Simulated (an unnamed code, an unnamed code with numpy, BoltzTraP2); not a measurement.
## NaHO: Seebeck coefficient, 900 K against p-type doping, fitted and tested on a withheld row

System: NaHO, 1 Na, 1 H and 1 O in the cell, space group R3m. Cell as run: a = 3.279, b = 3.279, c = 3.279 Å, angles 69.7, 69.7, 69.7°, 3 atoms. From the study “NaHO: band edges, effective masses and transport”.

Method: DFT PBEsol, scalar-relativistic, plane waves, PAW (unnamed code). Settings shared by all rows: cutoff 420 eV. Semilocal functionals usually give gaps that are too small, and light masses that are too light along with them.

Boltzmann transport in rigid bands with a constant relaxation time, without phonon drag. Mean of the diagonal.

The table, with one value held back:

```csv
p-type doping (cm⁻³),"Seebeck coefficient, 900 K (μV/K)"
1.000e17,1094.5
1.000e18,896.1
3.000e18,801.4
1.000e19,697.7
3.000e19,?
1.000e20,499.4
3.000e20,405.0
1.000e21,302.2
```

**Question.** What Seebeck coefficient, 900 K should the row at p-type doping = 3.000e19 cm⁻³ hold? Fit a suitable law to the other rows.

**Law.** For a non-degenerate semiconductor the Seebeck coefficient moves by (k/e) ln 10 = 198 μV/K for each decade of carriers, a straight line in log10 n. Only rows with |S| over 200 μV/K (a picked bound, near the onset of degeneracy) and past any maximum of |S| are used. In symbols, S = c0 + c1 log10 n, with Seebeck coefficient, 900 K in μV/K.

**Fit.** Least squares on 7 rows: the means are 19.1363 for log10 n and 670.9 for the value; the sums about the means are Sxx = 12.325 and Sxy = -2442.29. So c1 = Sxy/Sxx = -198.156 and c0 = 670.9 − c1 × 19.1363 = 4462.88.

```csv
p-type doping (cm⁻³),log10 n,computed,fit,computed − fit
1.000e17,17,1094.5,1094.23,0.27
1.000e18,18,896.1,896.07,0.03
3.000e18,18.477,801.4,801.55,-0.15
1.000e19,19,697.7,697.92,-0.22
1.000e20,20,499.4,499.76,-0.36
3.000e20,20.477,405.0,405.24,-0.24
1.000e21,21,302.2,301.60,0.60
```

The slope is -198 μV/K a decade, 100 % of the non-degenerate 198.

**Prediction.** At p-type doping = 3.000e19 cm⁻³, log10 n = 19.477, so the law predicts 603.40 μV/K. The computed value is 603.0 μV/K, 0.40 below the prediction (0.1 % of it). The row lies between fitted rows, so this is an interpolation. The miss is 1.3 times the rms residual of the fit, 0.31.

Measured cost of this study's runs, whether or not they are used above (unnamed code, PBEsol, NaHO, 3 atoms, cutoff 420 eV), all on 2 threads of Arm Neoverse V1, shared host:

| run | k-mesh | dense mesh | runs | wall time |
| --- | --- | --- | --- | --- |
| SCF | 6×6×6 | – | 1 | 0.83 s |
| cell relaxation | 9×9×9 | – | 2 | 8.8 to 21 s each |
| SCF, dense-mesh levels and bands, from a saved state | 9×9×9 | 15×15×15 | 1 | 7.8 s |
| SCF and states at listed k-points, from a saved state | 9×9×9 | – | 1 | 3.6 s |

[Launcher and loader lines and one remark on files are left out of these logs.]

[Logs are printed without paths, hosts, clocks, repeated set-up lines and the standing remarks that a program may print on its own settings, such as how far it seeks lower states.]

[Hosts, paths, dates, database ids (printed as entryN), source tags and the programs' standing remarks are cut or masked in the printed files.]
